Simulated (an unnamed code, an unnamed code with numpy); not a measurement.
## ZnSe (Stilleite): gap shift against temperature, fitted and tested on a withheld row

System: ZnSe (Stilleite), 1 Zn and 1 Se in the cell, space group F-43m. Cell as run: a = 4.008, b = 4.008, c = 4.008 Å, angles 60.0, 60.0, 60.0°, 2 atoms. From the study “Electron–phonon renormalisation of the gap of ZnSe (Stilleite)”.

Method: DFT LDA, scalar-relativistic, plane waves, PAW (unnamed code). Settings shared by all rows: cutoff 420 eV. Spin–orbit coupling is left out, which can shift and split bands of the heavier elements. The cell is held at the given size, where this functional leaves a pressure of -3.4 GPa; gaps, masses and elastic constants belong to that cell.

Zone-centre optical modes alone, quadratic order.

Computed values, one withheld:

```
temperature (K)  gap shift (meV)
              0             10.9
            100                ?
            200             17.8
            300             24.7
            400             31.9
            600             46.8
            800             61.9
```

**Question.** Choose a law, fit it, and give the withheld gap shift (temperature = 100 K).

**Law.** Each mode shifts a level in proportion to n + 1/2, with n its Bose–Einstein occupation. With one effective oscillator the shift is a straight line in n = 1/(exp(Θ/T) − 1); trying Θ in steps of 10 K on the rows given, the residuals are least at Θ = 280 K. In symbols, ΔE = c0 + c1 n, with gap shift in meV.

**Fit.** Least squares on 6 rows: the means are 1.00496 for n and 32.3333 for the value; the sums about the means are Sxx = 3.96279 and Sxy = 84.7506. So c1 = Sxy/Sxx = 21.387 and c0 = 32.3333 − c1 × 1.00496 = 10.841.

```
temperature (K)        n  computed    fit  computed − fit
              0        0      10.9  10.84            0.06
            200  0.32731      17.8  17.84           -0.04
            300   0.6481      24.7  24.70            0.00
            400  0.98643      31.9  31.94           -0.04
            600   1.6816      46.8  46.81           -0.01
            800   2.3863      61.9  61.88            0.02
```

With one oscillator the zero-point shift would be half of c1, 10.7 meV; the intercept gives 10.8 meV.

**Prediction.** At temperature = 100 K, n = 0.064747, so the law predicts 12.23 meV. The computed value is 12.3 meV, within one unit of its last digit of the prediction. The row lies between fitted rows, so this is an interpolation. The miss is of the size of the rounding of the printed values.

Wall times in the study that this comes from, which may hold more runs than are used here (unnamed code, LDA, ZnSe, 2 atoms, cutoff 420 eV), all on 8 threads of Arm Neoverse V2, shared host:

| run | k-mesh | dense mesh | runs | wall time |
| --- | --- | --- | --- | --- |
| SCF | 6×6×6 | – | 1 | 0.38 s |
| SCF | 8×8×8 | – | 1 | 0.58 s |
| SCF, dense-mesh levels and bands, from a saved state | 8×8×8 | 16×16×16 | 1 | 1.7 s |
| SCF and states at listed k-points, from a saved state | 8×8×8 | – | 2 | 0.61 to 1.3 s each |
| DFPT phonons | 8×8×8 | – | 1 | 12 s |
| SCF and states at listed k-points | 8×8×8 | – | 2 | 1.4 s each |

Each time is that of one step. Some steps read the files of earlier runs, which need not all be listed here.

[Launcher and loader lines and one remark on files are left out of these logs.]

[Logs are printed without paths, hosts, clocks, repeated set-up lines and the standing remarks that a program may print on its own settings, such as how far it seeks lower states.]

[Hosts, paths, dates, database ids (printed as entryN), source tags and the programs' standing remarks are cut or masked in the printed files.]
